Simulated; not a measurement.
# Al2O3 (R-3c):H_i (+1), local modes and isotope shifts

Aim: the vibrational modes that H_i brings to Al2O3 (R-3c) at charge +1. Model: a cell of 80 host atoms with 1 H put in, relaxed beforehand.

Program: an electronic-structure code. Level of theory: plane-wave PAW DFT, PBE; finite-displacement force constants among the atoms nearest to a defect, the others at rest; PAW set soft_1. Results are calculated unless marked as measured.

## Step 1: Set-up

The cell holds 81 atoms: 32 Al, 48 O and 1 H. Cell: a = 10.361 Å, b = 10.361 Å, c = 10.361 Å, α = 55.3°, β = 55.3°, γ = 55.3°. It derives from Al2O3 (space group R-3c). Nearest the centre at fractional (0.731, 0.199, 0.496): O49 at 1.04 Å, H81 at 1.45 Å, Al54 at 1.58 Å, Al41 at 1.75 Å, O80 at 1.83 Å, O58 at 1.87 Å, O46 at 2.28 Å, Al53 at 2.30 Å. The cell carries charge +1.

The cell's shortest repeat is 9.6 Å.

## Step 2: Vibrational modes, charge +1

Displacing only the atoms next to the defect is far cheaper than the whole cell and serves for modes that stay there; each atom costs up to six self-consistent solves.

The 6 atoms nearest to the defect's light atom are displaced in turn, the others stay at rest.

phon.qp1/input.yaml

```yaml
crystal:
  lattice:
    - [4.80788353, 2.77583285, 8.7484142]
    - [-4.80788353, 2.77583285, 8.7484142]
    - [0.0, -5.5516657, 8.7484142]
  atoms:
    - { symbol: Al, position: [0.32431958675, 0.3221984139, 0.32460361534] }
    - { symbol: Al, position: [0.41576509064, 0.43419613303, 0.42443039387] }
[... 1 atom line left out ...]
    - { symbol: Al, position: [0.18096189977, 0.1738537489, 0.17617016622] }
    - { symbol: O, position: [0.22337761208, 0.02765956088, 0.37676702204] }
[... 1 atom line left out ...]
    - { symbol: O, position: [0.03486407056, 0.37410937451, 0.22229329417] }
[... 3 atom lines left out ...]
    - { symbol: Al, position: [0.32556155018, 0.32333075718, 0.82371967581] }
[... 1 atom line left out ...]
    - { symbol: Al, position: [0.0758665272, 0.0726108442, 0.57586671296] }
[... 2 atom lines left out ...]
    - { symbol: O, position: [0.4749973523, 0.12381509425, 0.77646091841] }
[... 1 atom line left out ...]
    - { symbol: O, position: [0.37655695699, 0.22104157997, 0.53093411746] }
[... 1 atom line left out ...]
    - { symbol: O, position: [0.2799242987, 0.47120003068, 0.62534732692] }
[... 5 atom lines left out ...]
    - { symbol: O, position: [0.47202018619, 0.62520610445, 0.27959116213] }
[... 2 atom lines left out ...]
    - { symbol: O, position: [0.12557975019, 0.77793614557, 0.47400880552] }
[... 7 atom lines left out ...]
    - { symbol: O, position: [0.02888974058, 0.87450428059, 0.72338259495] }
[... 3 atom lines left out ...]
    - { symbol: Al, position: [0.83937451977, 0.33206970132, 0.31730895193] }
    - { symbol: Al, position: [0.92941719657, 0.42736509098, 0.4299945171] }
[... 1 atom line left out ...]
    - { symbol: Al, position: [0.67536393977, 0.1759212975, 0.17443592864] }
    - { symbol: O, position: [0.71699252851, 0.03824971613, 0.37935803345] }
    - { symbol: O, position: [0.97131387338, 0.1275074376, 0.28060310733] }
    - { symbol: O, position: [0.52806688673, 0.37500517752, 0.22299554639] }
    - { symbol: O, position: [0.87477018672, 0.22132411125, 0.03104070855] }
    - { symbol: O, position: [0.63241454949, 0.28530945554, 0.45153319246] }
    - { symbol: O, position: [0.78140323073, 0.47221503498, 0.12577799434] }
[... 2 atom lines left out ...]
    - { symbol: Al, position: [0.56494094271, 0.06035094503, 0.59074142686] }
    - { symbol: Al, position: [0.68265335129, 0.16863414992, 0.68373378286] }
    - { symbol: O, position: [0.72395050301, 0.02477954735, 0.87962537922] }
[... 1 atom line left out ...]
    - { symbol: O, position: [0.53266404877, 0.37140357484, 0.71709845049] }
    - { symbol: O, position: [0.8758535552, 0.2221969608, 0.52918554718] }
[... 1 atom line left out ...]
    - { symbol: O, position: [0.77947988688, 0.47105383464, 0.62735692598] }
[... 1 atom line left out ...]
    - { symbol: Al, position: [0.9278787759, 0.92657012771, 0.42844136259] }
[... 1 atom line left out ...]
    - { symbol: Al, position: [0.67682889392, 0.67693827433, 0.17701688733] }
    - { symbol: O, position: [0.72558054124, 0.52845368883, 0.37506160354] }
[... 5 atom lines left out ...]
    - { symbol: Al, position: [0.82615058634, 0.82104477382, 0.82695276858] }
[... 1 atom line left out ...]
    - { symbol: Al, position: [0.57532299768, 0.57248751872, 0.57505768352] }
[... 3 atom lines left out ...]
    - { symbol: O, position: [0.52727284026, 0.86722910031, 0.72956759713] }
[... 2 atom lines left out ...]
    - { symbol: O, position: [0.77603816566, 0.97428890013, 0.62707098141] }
    - { symbol: H, position: [0.68035534392, 0.222587482, 0.37796427302] }
  host:
    repeats: [2, 2, 2]
    atoms:
      - { symbol: Al, position: [0.64788771, 0.64788771, 0.64788771] }
      - { symbol: Al, position: [0.85211229, 0.85211229, 0.85211229] }
      # ... 8 more atoms of the perfect host
total_charge: 1
basis:
  ecutwfc: 420
  xc_grid: 2
hamiltonian:
  xc: pbe
  pseudopotentials: { kind: paw, paw: { folder: soft_1 } }
kpoints:
  mp_grid: { grid: [1, 1, 1] }
scf:
  occupations: { method: fermi_dirac, width: 0.01 }
  max_iter: 80
output: {}
checkpoint:
  read: "../qp1.relax_smeared.run"
  write: "../phon.qp1.run"
  compress: false
  write_wavefunctions: false
  write_every: 100000
phonons:
  supercell: [1, 1, 1]
  displaced_sites: [40, 44, 46, 48, 52, 80]
```

Launch:

```console
$ dft run input.yaml --threads 4 --pin off --max-ram 7536MiB --backend cpu --events-out ev --progress --plain --runs-dir out
```

Numbers of over 12 decimals in the logs are rounded to 6 here.

Log:

```text
[... repeated set-up lines and file paths are left out, and long positions are rounded to six places ...]
Engine: dft, aarch64-unknown-linux-gnu
Pseudopotentials: kind: paw
Pseudopotential: Al, paw, valence charge 3, recommended cutoff 420 eV (normal), soft_1/Al.paw
Pseudopotential: O, paw, valence charge 6, recommended cutoff 420 eV (normal), soft_1/O.paw
Pseudopotential: H, paw, valence charge 1, recommended cutoff 420 eV (normal), soft_1/H.paw
Functional definition: PBE
  parameter kappa = 0.804
  parameter beta = 0.066725
  exchange = pbe_x(kappa = kappa, mu = beta*pi^2/3)
  correlation = pbe_c(beta = beta)
Crystal: 81 atoms, lattice volume = 700.532 Å³
Basis set: ecut = 420 eV, 13721 PW (Γ), exchange–correlation on 144×144×144 points (8 copies of the dense FFT grid, shifted against one another)
Bands: 273, of which v1, the nominal top of the filled ones, is band 192 counted from 1 (191 counted from 0)
Symmetry: 1 space group operations
k-points: 1
Non-local potential: Al, projectors of the file, l = 0: 2, l = 1: 2, l = 2: 1
Non-local potential: O, projectors of the file, l = 0: 2, l = 1: 2, l = 2: 1
Non-local potential: H, projectors of the file, l = 0: 2, l = 1: 1
PAW form: soft (Blöchl's): semilocal exchange-correlation on the pseudo side does not see the compensation charge
PAW one-centre angular grid: Al, 110 points (default); XC on 64 Gauss nodes
PAW one-centre angular grid: O, 110 points (default); XC on 64 Gauss nodes
PAW one-centre angular grid: H, 110 points (default); XC on 64 Gauss nodes
Initial density: read from a saved state, or passed on in memory by an earlier SCF of this step, an earlier step, the calling program or the single point that the run made first
Initial wavefunctions: those read from a saved state, or passed on in memory by an earlier step or the calling program
Functional: x = pbe(κ = 0.804, μ = 0.219515), c = pbe(β = 0.066725)
iter 1 solved again at ethr=1.26e-11 eV; its pass at ethr=3.10e-3 eV (dr2=4.85e-8 eV) is discarded
SCF iter   1: F=—  HF=-44581.476318 eV  |F-HF|=—  |Δ(HF+E_count)|=         —  Δρ=3.23e-6  dr2=4.85e-8  ethr=1.26e-11  ⟨swp⟩=1.0  Hψ=758  notcnv=0
preconditioner: auto → Resta (q_TF=auto, 2.468 Å⁻¹)  ε∞=3.5  [insulator: Δε(μ)=5.793 eV  Ē_g=17.257 eV  σ=0.010 eV  W_gap=1.00  n_scr=174 (ndim 8)  ℏωp=27.5 eV  f_vac=0.000  D(μ)=0.00/eV (n_scr^D=0)  ε∞_Penn≈3.5]
SCF iter   2: F=—  HF=-44581.476318 eV  |F-HF|=—  |Δ(HF+E_count)|=   1.80e-9  Δρ=1.73e-6  dr2=1.67e-8  ethr=1.26e-11  ⟨swp⟩=2.0  Hψ=274  notcnv=0
SCF iter   3: F=—  HF=-44581.476318 eV  |F-HF|=—  |Δ(HF+E_count)|=   3.83e-9  Δρ=8.97e-7  dr2=4.11e-9  ethr=4.34e-12  ⟨swp⟩=2.0  Hψ=457  notcnv=0
SCF iter   4: F=—  HF=-44581.476318 eV  |F-HF|=—  |Δ(HF+E_count)|=  4.73e-10  Δρ=1.36e-7  dr2=1.05e-10  ethr=1.07e-12  ⟨swp⟩=2.0  Hψ=465  notcnv=0
SCF iter   5: F=-44581.476318 eV  HF=-44581.476318 eV  |F-HF|=1.46e-11  |Δ(HF+E_count)|=  3.64e-11  Δρ=5.27e-8  dr2=1.38e-11  ethr=1.00e-12  ⟨swp⟩=4.0  Hψ=805  notcnv=0
SCF 1 converged in 5 iterations: F = -44581.476318 eV  dr2 = 1.38e-11
[...]
SCF 2 converged in 8 iterations: F = -44581.476263 eV  dr2 = 1.82e-12
[...]
SCF 3 converged in 5 iterations: F = -44581.476266 eV  dr2 = 9.04e-13
[...]
SCF 4 converged in 8 iterations: F = -44581.476263 eV  dr2 = 1.94e-12
[...]
SCF 5 converged in 5 iterations: F = -44581.476265 eV  dr2 = 8.47e-13
[...]
SCF 6 converged in 8 iterations: F = -44581.476271 eV  dr2 = 1.98e-12
[...]
SCF 7 converged in 5 iterations: F = -44581.476269 eV  dr2 = 9.01e-13
[...]
SCF 8 converged in 8 iterations: F = -44581.476258 eV  dr2 = 3.20e-12
[...]
SCF 9 converged in 5 iterations: F = -44581.476260 eV  dr2 = 5.18e-13
[...]
SCF 10 converged in 8 iterations: F = -44581.476236 eV  dr2 = 3.05e-12
[...]
SCF 11 converged in 4 iterations: F = -44581.476237 eV  dr2 = 4.51e-12
[...]
SCF 12 converged in 8 iterations: F = -44581.476260 eV  dr2 = 3.50e-12
[...]
SCF 13 converged in 5 iterations: F = -44581.476274 eV  dr2 = 3.94e-13
[...]
SCF 14 converged in 8 iterations: F = -44581.476244 eV  dr2 = 6.22e-12
[...]
SCF 33 converged in 5 iterations: F = -44581.476258 eV  dr2 = 5.00e-13
[...]
SCF 34 converged in 8 iterations: F = -44581.476260 eV  dr2 = 2.79e-12
[...]
SCF 35 converged in 5 iterations: F = -44581.476256 eV  dr2 = 9.52e-13
[...]
SCF 36 converged in 8 iterations: F = -44581.476248 eV  dr2 = 1.81e-12
[...]
SCF 37 converged in 5 iterations: F = -44581.476244 eV  dr2 = 4.33e-13
SCF converged after 5 iterations
Free energy (F): -44581.476318 eV
Harris-Foulkes:  -44581.476318 eV  (|F-HF|=1.46e-11)
Internal energy: -44581.476318 eV  (E = F + TS)
E sigma→0 (E₀):  -44581.476318 eV
Fermi energy:    10.262436 eV
--- Per-component energies (eV) ---
  E_band       = 408.081298
  E_kinetic    = 9095.687654
  E_local      = -15937.279951  (includes V_loc(G=0)·N_el)
  E_nonlocal   = 2800.360499
  E_hartree    = 6054.179731
  E_xc         = -4727.064355
  E_vxc        = -5434.613556  (∫ρ·V_xc dr)
  E_paw        = -22857.046434  (= ΣΔE_a)
  E_vpaw       = -2224.469797  (= ΣTr[D̂ρ^β])
  E_aug_tail   = 0.037034  (compensation charges beyond the density's cutoff)
  E_ewald      = -19010.350496
  E_smearing   = -0.000000  (= −TS)
  E_closure    = 0.000000  (closes the sum)
  E_deformation_potential = 18.183677  (in the stress; not in F)
  Σ components = -44581.476318   (vs F -44581.476318, Δ=0.00e0)
--- Forces (eV/Å), atoms counted from 1 ---
  atom   1  Al     0.00082942     0.00045645    -0.00037408
  atom   2  Al     0.00074594    -0.00023518     0.00010583
  [... 38 atoms left out ...]
  atom  41  Al    -0.00169456     0.00077518     0.00093113
  [... 3 atoms left out ...]
  atom  45  O      0.00026758     0.00019027     0.00103370
  atom  46  O      0.00023252    -0.00033062    -0.00050668
  [... 2 atoms left out ...]
  atom  49  O      0.00055623    -0.00027246    -0.00031557
  [... 3 atoms left out ...]
  atom  53  Al    -0.00035105    -0.00008809    -0.00269257
  atom  54  Al    -0.00145062     0.00229554     0.00135999
  [... 3 atoms left out ...]
  atom  58  O      0.00015949    -0.00065237    -0.00046060
  [... 3 atoms left out ...]
  atom  62  Al    -0.00049804     0.00112548    -0.00082888
  [... 17 atoms left out ...]
  atom  80  O     -0.00011999    -0.00122483     0.00113076
  atom  81  H      0.00247613     0.00103629    -0.00540853
  max |Σ_I F_I| component: 2.42e-7 eV/Å
--- Band table (eV) ---
  k-point 0: bands = ["-12.4498", "-11.4956", "-10.7095", "-10.6372", [... 265 left out ...] "20.2429", "20.2739", "20.2974", "20.3503"]
--- Phonons: 36 displaced members + reference (amplitude 0.0025 Å, Σ member SCF iterations 235) ---
  symmetry images taken by strict's conditions (phonons.symmetry_images: auto; settled by no image being taken that strict refuses)
  force constants formed among 6 of 81 sites (Al 40, O 44, O 46, O 48, Al 52, H 80); the other 75 at rest. The modes move the named sites alone.
  the frequencies, the zero-point energy and the sums are of the block with the acoustic sum rule laid on its rows. Row sums over every site: 9.4e-5 eV/Å² at the most
  transpose residual: 2.1e-4 eV/Å²
  largest component of a force at the reference: 5.4e-3 eV/Å on a named site, 2.7e-3 eV/Å on a site at rest
  frequencies among the named sites at Γ of the cell (cm⁻¹): 337.68 366.67 379.31 383.46 419.16 436.38 442.71 454.49 460.21 474.00 510.59 534.63 576.39 606.19 626.26 913.92 1262.94 3024.90
  unstable modes among the named sites: 0
  frequencies as built, with no sum rule (cm⁻¹): 337.68 366.67 379.31 383.45 419.16 436.38 442.71 454.49 460.21 474.00 510.59 534.63 576.39 606.19 626.26 913.92 1262.95 3024.90
  zero-point energy: 0.756917 eV/cell   skipped modes (ω ≤ 0): 0
  not written: the harmonic force-constant file, the file of eigenvectors (these modes' are written with the force constants), the density of states and the dispersion, which are of every site
```

It took 2.1 min on 4 threads of Arm Neoverse V2, shared host; peak memory 0.96 GiB; 8.1 min of CPU time.

Reading the cycles: dr2 is the Hartree energy of the density residual (eV), the measure of convergence; HF is the Harris–Foulkes estimate of the energy, which meets the free energy F at convergence.

Frequencies (cm⁻¹): 338, 367, 379, 383, 419, 436, 443, 454, 460, 474, 511, 535, 576, 606, 626, 914, 1263, 3025.

The highest modes, neighbours within 0.3 cm⁻¹ together, with the atoms that hold the largest share of the mass-weighted motion:

| mode (cm⁻¹) | modes | mostly on | share |
| --- | --- | --- | --- |
| 3025 | 1 | H81 | 0.94 |
| 1263 | 1 | H81 | 0.96 |
| 914 | 1 | H81 | 0.84 |
| 626 | 1 | 2 O atoms | 0.90 |
| 606 | 1 | 3 O atoms | 0.92 |
| 576 | 1 | 3 O atoms | 0.51 |
| 535 | 1 | O47 | 0.89 |
| 511 | 1 | O45 | 0.74 |
| 474 | 1 | 3 O atoms | 0.82 |
| 460 | 1 | 2 O atoms | 0.59 |
| 454 | 1 | Al41 | 0.81 |
| 443 | 1 | 2 Al atoms | 0.83 |

Displacements in the mode at 3025 cm⁻¹, the longest set to 1:

| atom | x | y | z |
| --- | --- | --- | --- |
| H81 | -0.50 | -0.41 | 0.76 |
| O49 | 0.03 | 0.02 | -0.05 |

The same force constants with one atom's mass changed (harmonic; one of equivalent atoms and modes; a selection: the three modes with most weight on each atom were tried, and rows pass where the shift fits the atom's share). 0.113 u is the muon, whose zero-point motion makes the harmonic value poor.

| atom | mass (u) | new mass (u) | mode (cm⁻¹) | with the new mass (cm⁻¹) | old over new |
| --- | --- | --- | --- | --- | --- |
| H81 | 1.008 | 0.113 | 3025 | 8783 | 0.344 |
| H81 | 1.008 | 0.113 | 1263 | 3710 | 0.340 |
| H81 | 1.008 | 2.014 | 3025 | 2203 | 1.373 |
| H81 | 1.008 | 2.014 | 1263 | 912 | 1.384 |
| H81 | 1.008 | 2.014 | 914 | 711 | 1.285 |
| H81 | 1.008 | 3.016 | 3025 | 1852 | 1.634 |
| H81 | 1.008 | 3.016 | 1263 | 766 | 1.650 |
| O45 | 15.999 | 17.999 | 626 | 616 | 1.017 |
| O45 | 15.999 | 17.999 | 511 | 489 | 1.044 |
| O49 | 15.999 | 17.999 | 474 | 460 | 1.030 |
| O49 | 15.999 | 17.999 | 338 | 327 | 1.033 |

## Step 3: What came out

```json
{
  "atoms displaced": "6",
  "highest modes": "3025, 1263, 914, 626 cm⁻¹",
  "highest mode lies on": "H81, share 0.94"
}
```

In words: The highest mode among the displaced atoms lies at 3025 cm⁻¹, with a share of 0.94 on H81. More than 3 % above the host's highest zone-centre mode (863 cm⁻¹, from a linear-response run of the host's unit cell, which may be at another functional or a lower cutoff, so it is good to some per cent) lie 3025 cm⁻¹ (H81), 1263 cm⁻¹ (H81), 914 cm⁻¹ (H81). A mode above the host's spectrum can't spread into the crystal, and holding atoms can only lower the highest mode, so that one is local unless the host has higher modes off the zone centre. In the relaxed cell the nearest neighbours of H81 are O49 at 1.01 Å, O45 at 1.72 Å and Al53 at 2.05 Å. Deuterium moves the 3025 cm⁻¹ mode to 2203 cm⁻¹, a ratio of 1.373 against √2 = 1.414 for a hydrogen on a fixed wall. These values are harmonic: anharmonicity lowers a free stretch of hydrogen by some per cent, and for hydrogen in a short hydrogen bond or a bridge it is much larger. Limits: harmonic modes at zero temperature, the far atoms held, one cell of 81 atoms sampled at the zone centre, and PBE's own bond lengths, which move frequencies by a few per cent.

[Logs are printed without paths, hosts, clocks, repeated set-up lines and the standing remarks that a program may print on its own settings, such as how far it seeks lower states.]

[Hosts, paths, dates, database ids (printed as entryN), source tags and the programs' standing remarks are cut or masked in the printed files.]

[For some hosts the program warned that the k-mesh of the response run may be too coarse for force constants and the static dielectric constant; such warnings are not shown here.]
